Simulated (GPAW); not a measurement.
Entries from a set of simulations; values are calculated unless marked as measured.

```
! title: How MoS2 absorbs and reflects light
! method: DFT, PBE, plane-wave PAW (GPAW data sets), scalar-relativistic, RPA, optical limit (and 2 further levels or steps)
! program: GPAW 26.7.0
! settings of one run: response mesh 12×12×3, line width 0.12 eV, local field cutoff 50 eV, cutoff 550 eV, RPA kernel
! cost: 3 runs, 11 min in all on 1 thread of Arm Neoverse V1, shared host (the runs of this entry)
! notes: The database entry behind the starting cell differs from later determinations by our own check (about 0.3 % long). The atoms keep their fractional positions in the strained cell; they aren’t relaxed. In this version of GPAW the matrix elements of the optical limit are incomplete, which can lower ε − 1 by up to a tenth where first-row anions or d states rule, and shift it by more in d metals. Excitons and phonon-assisted transitions are missing; PBE gaps are as a rule too small, which pulls the onset down and ε∞ up. Distinct maxima of Im ε, read by a parabola through the highest points, lie at 3.18 eV (22), 4.28 eV (15) and 10.46 eV (4.7) for E ∥ x.
! electronic dielectric constant ε∞, mean over x, y and z (by symmetry where fewer were run) (RPA): 11.1
! main peak of Im epsilon, first axis: 3.18 eV
CELL_PARAMETERS angstrom
3.10431 0.00000 0.00000
-1.55215 2.68841 0.00000
0.00000 0.00000 12.07242
ATOMIC_POSITIONS crystal
Mo 0.66667 0.33333 0.75000
Mo 0.33333 0.66667 0.25000
S 0.66667 0.33333 0.37700
S 0.33333 0.66667 0.87700
S 0.66667 0.33333 0.12300
S 0.33333 0.66667 0.62300
```

[Machine, clock and banner lines and Python warnings are left out of the logs.]

[Logs are printed without paths, hosts, clocks, repeated set-up lines and the standing remarks that a program may print on its own settings, such as how far it seeks lower states.]

[Hosts, paths, dates, database ids (printed as entryN), source tags and the programs' standing remarks are cut or masked in the printed files.]
